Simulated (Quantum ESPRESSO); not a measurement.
## C: electronic free energy of the static lattice less the lowest against volume, fitted and tested on a withheld row

System: C, 2 C in the cell, space group Fd-3m. From the study “C (Fd-3m): a volume series of phonon spectra”.

Method: DFT PBE, scalar-relativistic, plane waves, GBRV ultrasoft pseudopotentials (Quantum ESPRESSO 7.5). Settings shared by all rows: cutoff 45 Ry, 12×12×12 k-mesh, fixed occupations, SCF threshold 1.00e-12 Ry. The q-mesh is coarse, and the expansion can converge slowly with it. The printed pressures lie 0.28 GPa below −dE/dV of the same runs on average, in a series that spans 33 GPa: energy and stress disagree, as they do when the basis is incomplete, so the pressures are not converged.

Each row is one run; the cell is scaled evenly and the fractional positions agree within 0.0002.

The table, with one value held back (times on 4 MPI ranks of Arm Neoverse V2, shared host):

| volume (Å³/atom) | electronic free energy of the static lattice less the lowest (meV/atom) | time |
| --- | --- | --- |
| 5.5209 | 7.60 | 1.4 s |
| 5.6063 | 1.94 | 1.4 s |
| 5.6916 | 0.00 | 1.5 s |
| 5.777 | 1.49 | 1.5 s |
| 5.8624 | ? | 1.5 s |
| 5.9762 | 17.23 | 1.4 s |

**Question.** What electronic free energy of the static lattice less the lowest should the row at volume = 5.8624 Å³/atom hold? Fit a suitable law to the other rows.

**Law.** Energy against volume follows the Birch–Murnaghan form, which is a polynomial in the Eulerian strain: second order (which fixes B′ at 4), a parabola in t = (V/5.777)^(−2/3) − 1. In symbols, E = c0 + c1 t + c2 t², with electronic free energy of the static lattice less the lowest in meV/atom.

**Fit.** Least squares on 5 rows gives c0 = 1.5156, c1 = -323.087 and c2 = 16999.

| volume (Å³/atom) | t | computed | fit | computed − fit |
| --- | --- | --- | --- | --- |
| 5.5209 | 0.030691 | 7.60 | 7.611 | -0.011 |
| 5.6063 | 0.020197 | 1.94 | 1.924 | 0.016 |
| 5.6916 | 0.0099782 | 0.00 | -0.016 | 0.016 |
| 5.777 | 0 | 1.49 | 1.516 | -0.026 |
| 5.9762 | -0.022347 | 17.23 | 17.225 | 0.005 |

The slope vanishes at t = 0.009503, so the minimum lies at V = 5.777 × (1 + t)^(−3/2) = 5.696 Å³/atom. There B = V d²E/dV² = (4/9)(1 + t)² (d²E/dt²) / V = 433 GPa.

**Prediction.** At volume = 5.8624 Å³/atom, t = -0.0097353, so the law predicts 6.272 meV/atom. The computed value is 6.24 meV/atom, 0.032 below the prediction. The row lies between fitted rows, so this is an interpolation. The miss is 2 times the rms residual of the fit, 0.016.

[Hosts, paths, dates, database ids (printed as entryN), source tags and the programs' standing remarks are cut or masked in the printed files.]

[A step with changed settings may run another functional than the one named; its input shows which.]
